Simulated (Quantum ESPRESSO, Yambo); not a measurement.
# A GW chain in Yambo: TlBr (Pm-3m), part 2 of 3

Aim: the G0W0 gap of TlBr (Pm-3m) on PBE, step by step.

Quantum ESPRESSO 7.5 and Yambo 5.3.0; PBE and many-body steps on it, plane waves. Known limits of the many-body steps: not at the basis limit; no spin-orbit coupling; coarse k mesh.

So far. Step 2 (Ground state): The gap is direct, at (0.000, 0.000, -0.500). Step 3 (Bands along the symmetry lines): The gap is 1.864 eV, as in the run before at this level.

## 4. Empty states on the mesh, 4×4×4 mesh, 111 bands

Level of this step: DFT, PBE, plane waves, norm-conserving pseudopotentials (Quantum ESPRESSO).

The sums over transitions need many empty states on a uniform mesh; this step solves for them.

pw.in reads:

```
&control
  calculation = 'nscf'
  prefix = 'x'
  outdir = 'o'
  pseudo_dir = 'pseudo'
/
&system
  ibrav = 0
  nat = 2
  ntyp = 2
  ecutwfc = 76.0
  nbnd = 111
  force_symmorphic = .true.
/
&electrons
  conv_thr = 1e-9
  electron_maxstep = 80
  diago_full_acc = .true.
  diago_thr_init = 5e-6
/
ATOMIC_SPECIES
  Tl 204.38 Tl.upf
  Br 79.904 Br.upf
CELL_PARAMETERS angstrom
  3.9800000000 0.0000000000 0.0000000000
  0.0000000000 3.9800000000 0.0000000000
  0.0000000000 0.0000000000 3.9800000000
ATOMIC_POSITIONS crystal
  Tl 0.0000000000 0.0000000000 0.0000000000
  Br 0.5000000000 0.5000000000 0.5000000000
K_POINTS automatic
  4 4 4 0 0 0
```

Started as:

```
$ OMP_NUM_THREADS=1 mpirun -n 4 pw.x -nk 4 -in pw.in > pw.out
```

The log of the run:

```text
[banner, memory and clock lines left out]
Program PWSCF v.7.5 starts

     Atomic positions and unit cell read from directory:
     o/x.save/

     Message from routine setup:
     using ibrav=0 with symmetry is DISCOURAGED, use correct ibrav instead

     G-vector sticks info

     bravais-lattice index     =            0
     lattice parameter (alat)  =       7.5211  a.u.
     unit-cell volume          =     425.4473 (a.u.)^3
     number of atoms/cell      =            2
     number of atomic types    =            2
     number of electrons       =        38.00
     number of Kohn-Sham states=          111
     kinetic-energy cutoff     =      76.0000  Ry
     charge density cutoff     =     304.0000  Ry
     Exchange-correlation= PBE
                           (   1   4   3   4   0   0   0)

     celldm(1)=   7.521110  celldm(2)=   0.000000  celldm(3)=   0.000000
     celldm(4)=   0.000000  celldm(5)=   0.000000  celldm(6)=   0.000000

     crystal axes: (cart. coord. in units of alat)
               a(1) = (   1.000000   0.000000   0.000000 )
               a(2) = (   0.000000   1.000000   0.000000 )
               a(3) = (   0.000000   0.000000   1.000000 )

     reciprocal axes: (cart. coord. in units 2 pi/alat)
               b(1) = (  1.000000  0.000000  0.000000 )
               b(2) = (  0.000000  1.000000  0.000000 )
               b(3) = (  0.000000  0.000000  1.000000 )
     Pseudo is Norm-conserving + core correction, Zval = 21.0
     Generated using ONCVPSP code by D. R. Hamann
     Using radial grid of 2026 points,  7 beta functions with:
     Pseudo is Norm-conserving + core correction, Zval = 17.0
     Generated using ONCVPSP code by D. R. Hamann
     Using radial grid of 1098 points,  6 beta functions with:
     Tl               21.00   204.38000     Tl( 1.00)
     Br               17.00    79.90400     Br( 1.00)

     48 Sym. Ops., with inversion, found

   Cartesian axes

     site n.     atom                  positions (alat units)
         1        Tl     tau(   1) = (   0.0000000   0.0000000   0.0000000  )
         2        Br     tau(   2) = (   0.5000000   0.5000000   0.5000000  )

     number of k points=    10
                       cart. coord. in units 2pi/alat
        k(    1) = (   0.0000000   0.0000000   0.0000000), wk =   0.0312500
        k(    2) = (   0.0000000   0.0000000   0.2500000), wk =   0.1875000
        k(    3) = (   0.0000000   0.0000000  -0.5000000), wk =   0.0937500
[...]
k(    9) = (   0.2500000  -0.5000000  -0.5000000), wk =   0.1875000
        k(   10) = (  -0.5000000  -0.5000000  -0.5000000), wk =   0.0312500

     Dense  grid:    38089 G-vectors     FFT dimensions: (  45,  45,  45)

     The potential is recalculated from file :
     o/x.save/charge-density

     Starting wfcs are   22 randomized atomic wfcs +   89 random wfcs

     Band Structure Calculation

     End of band structure calculation

          k = 0.0000 0.0000 0.0000 (  4729 PWs)   bands (ev):

  -117.9295 -63.0349 -63.0349 -63.0349 -51.9404 -51.9404 -51.9404 -51.9401
   -51.9401  -6.2062  -2.5775  -2.5775  -2.4016  -2.4016  -2.4016   2.8811
     6.2297   6.2297   6.2297  14.5495  14.5495  14.7602  14.7602  14.7602
[...]
74.4603  74.4603  74.4603  77.1481  77.1481  77.1482  79.0340

          k = 0.0000 0.0000 0.2500 (  4757 PWs)   bands (ev):

[...]
73.9473  73.9473  75.5125  76.0442  76.0442  76.3193  78.2513

          k = 0.0000 0.0000-0.5000 (  4748 PWs)   bands (ev):

[...]
66.3642  66.7620  66.7620  67.0119  67.0410  67.0410  68.7298  68.7298
    68.7373  68.8650  68.8650  70.9730  71.0863  71.2131  72.3931  72.8685
    72.8898  73.6512  73.6512  74.6230  74.6231  75.9899  75.9900

          k = 0.0000 0.2500 0.2500 (  4741 PWs)   bands (ev):

     [... further k-points ...]

     highest occupied, lowest unoccupied level (ev):     7.5293    9.3938

     XML data file, pseudopotentials, collected wavefunctions
```

Wall time 6.6 s (4 MPI ranks of Intel Xeon 6975P-C (Granite Rapids), shared host); peak memory 0.42 GiB; 26 s of CPU time.

Numbers from this step:

| Property | Result |
| --- | --- |
| gap | 1.864 eV |
| k of the valence top | 0, 0, -0.5 |
| k of the conduction bottom | 0, 0, -0.5 |
| least direct gap | 1.864 eV |
| k points computed | 10 |
| lowest point of the top converged band, above the valence top | 67.5751 eV |

On this mesh the gap is 1.864 eV.

## 5. Conversion and set-up

This step: Yambo 5.3.0; conversion and set-up on PBE, plane waves, norm-conserving pseudopotentials.

The states are converted to the many-body program's format and the q mesh is built.

Started as:

```
$ (cd o/x.save; p2y > p2y.log; mv SAVE ../..); yambo > setup.log
```

The log of the run:

```text
 Yambo, version 5.3.0

 [02] CORE Variables Setup
 =========================

  [02.01] Unit cells
  ==================

  Cell kind             :  CUB
  Atoms in the cell     :  Tl  Br
  number of Tl atoms    :  1
  number of Br atoms    :  1

  List of atomic masses
  Mass of Tl    :  204.3800
  Mass of Br    :  79.90400

  List of atomic coordinates    : [cc]
  Tl1       :  0.000000  0.000000  0.000000  order 1
  Br1       :  3.760555  3.760555  3.760555  order 2

  Alat factors          :  7.521110  7.521110  7.521110 [a.u.]
  Direct lattice volume :  425.4473 [a.u.]
  Direct lattice vectors:  A[ 1 ]  A[ 2 ]  A[ 3 ]
   A[ 1 ]:  1.000000  0.000000  0.000000  [iru]
   7.521110  0.000000  0.000000  [cc]
   A[ 2 ]:  0.000000  1.000000  0.000000  [iru]
   0.000000  7.521110  0.000000  [cc]
   A[ 3 ]:  0.000000  0.000000  1.000000  [iru]
   0.000000  0.000000  7.521110  [cc]

  Recip. lattice volume :  0.583034 [a.u.]
  Recip. lattice vectors:  B[ 1 ]  B[ 2 ]  B[ 3 ]
   B[ 1 ]:  1.000000  0.000000  0.000000  [iku]
   0.835407  0.000000  0.000000  [cc]
   B[ 2 ]:  0.000000  1.000000  0.000000  [iku]
   0.000000  0.835407  0.000000  [cc]
   B[ 3 ]:  0.000000  0.000000  1.000000  [iku]
   0.000000  0.000000  0.835407  [cc]

  [02.02] Symmetries
  ==================

  Inversion symmetry    : yes
  Spatial inversion     : yes
  Inversion index       :  25
  K-space Time-reversal : no
  Magnetic symmetries   : no
  Group table correct   : yes
  Symmetries units      :  [cc]

   [S  1]:  1.000000  0.000000  0.000000  0.000000  1.000000  0.000000  0.000000  0.000000  1.000000
   [S  2]: -1.000000  0.000000  0.000000  0.000000 -1.000000  0.000000  0.000000  0.000000  1.000000
   [S  3]: -1.000000  0.000000  0.000000  0.000000  1.000000  0.000000  0.000000  0.000000 -1.000000
[...]
[... 36 further rows ...]
   [S 47]:  0.000000  1.000000  0.000000  0.000000  0.000000 -1.000000  1.000000  0.000000  0.000000
   [S 48]:  0.000000 -1.000000  0.000000  0.000000  0.000000  1.000000  1.000000  0.000000  0.000000

  [02.03] Reciprocal space
  ========================

  nG shells         :   366
  nG charge         :   38089
  nG WFs            :   6015
  nC WFs            :   4782
  G-vecs. in first 36 shells:  [ Number ]
     1    7   19   27   33   57   81   93  123
    147   171   179   203   251   257   305   341   365
    389   437   461   485   515   587   619   691   739
[...]
...
  Shell energy in first 36 shells:  [ mHa ]
[...]
6979.04      7327.99      7676.95      8374.85      8723.80      9072.76      9421.71      10119.6      10468.6
    11166.5      11515.4      11864.4      12213.3      12562.3      12911.2      13260.2      13958.1      14307.0
  ...

  [02.04] K-grid lattice
  ======================

  Compatible Grid is   : 3D
  Base K vectors       :  K_min[ 1 ]  K_min[ 2 ]  K_min[ 3 ]
[...]
BZ  K-points                                      :   64

  K/Q-points units:
  rlu = crystal or reduced units; cc = cartesian coordinates; iku = interal k-units

  K [ 1]         [rlu]:  0.000000  0.000000  0.000000
         WF components:   4729
  K [ 2]         [rlu]:  0.000000  0.000000  0.250000
         WF components:   4757
  K [ 3]         [rlu]:  0.000000  0.000000 -0.500000
         WF components:   4748
[...]
K [ 8]         [rlu]:  0.250000  0.250000 -0.500000
[...]
K [ 9]         [rlu]:  0.250000 -0.500000 -0.500000
         WF components:   4736
  K [10]         [rlu]: -0.500000 -0.500000 -0.500000
         WF components:   4776

  [02.05] Energies & Occupations
  ==============================

  [X] === General ===
  [X] Electronic Temperature                        :  0.000000  0.000000 [eV K]
  [X] Bosonic    Temperature                        :  0.000000  0.000000 [eV K]
  [X] Finite Temperature mode                       : no
  [X] El. density                                   :  0.60275E+24 [cm-3]
  [X] Fermi Level                                   :  7.529349 [eV]

  [X] === Gaps and Widths ===
  [X] Conduction Band Min                           :  1.864467 [eV]
  [X] Valence Band Max                              :  0.000000 [eV]
  [X] Filled Bands                                  :  19
  [X] Empty Bands                                   :   20  111
  [X] Direct Gap                                    :  1.864467 [eV]
  [X] Direct Gap localized at k                     :  3
  [X] Indirect Gap                                  :  1.864467 [eV]
  [X] Indirect Gap between kpts                     :  3  3
  [X] Last valence band width                       :  1.916830 [eV]
  [X] 1st conduction band width                     :  5.155643 [eV]

  E @ K [ 1]:  [eV]
  -125.4589  -70.5642  -70.5642  -70.5642  -59.4697  -59.4697  -59.4697  -59.4694
  -59.46940 -13.73551 -10.10682 -10.10682  -9.93091  -9.93091  -9.93091  -4.64828
  -1.299691 -1.299691 -1.299691  7.020110  7.020110  7.230825  7.230825  7.230825
[...]
occ @ K [ 1]
[...]
E @ K [ 2]:  [eV]
[...]
occ @ K [ 2]
[...]
E @ K [ 3]:  [eV]
[...]
occ @ K [ 3]
[...]
E @ K [ 8]:  [eV]
[...]
occ @ K [ 8]
[...]
E @ K [ 9]:  [eV]
[...]
occ @ K [ 9]
[...]
E @ K [10]:  [eV]
[...]
occ @ K [10]
[...]
0.000000  0.000000  0.000000  0.000000  0.000000  0.000000  0.000000  0.000000
   0.000000  0.000000  0.000000  0.000000  0.000000  0.000000  0.000000  0.000000

 [03] Transferred momenta grid and indexing
 ==========================================

 IBZ Q-points                                      :  10
 BZ  Q-points                                      :   64

 K/Q-points units:
 rlu = crystal or reduced units; cc = cartesian coordinates; iku = interal k-units

 Q [ 1]         [rlu]:  0.000000  0.000000  0.000000
 Q [ 2]         [rlu]:  0.000000  0.000000  0.250000
 Q [ 3]         [rlu]:  0.000000  0.000000 -0.500000
[...]
Q [ 8]         [rlu]:  0.250000  0.250000 -0.500000
 Q [ 9]         [rlu]:  0.250000 -0.500000 -0.500000
 Q [10]         [rlu]: -0.500000 -0.500000 -0.500000

  [03.01] X indexes
  =================

   [03.01.01] Sigma indexes
   ========================

 [06] Game Over & Game summary
```

(Part 2 of 3 ends here.)

[Paths, hosts, dates, memory and timing lines, banners, echoed tables and standing remarks are left out of the program output.]

[Logs are printed without paths, hosts, clocks, repeated set-up lines and the standing remarks that a program may print on its own settings, such as how far it seeks lower states.]

[Runs of the session that timed out or met a known fault of the program may be left out.]

[Hosts, paths, dates, database ids (printed as entryN), source tags and the programs' standing remarks are cut or masked in the printed files.]
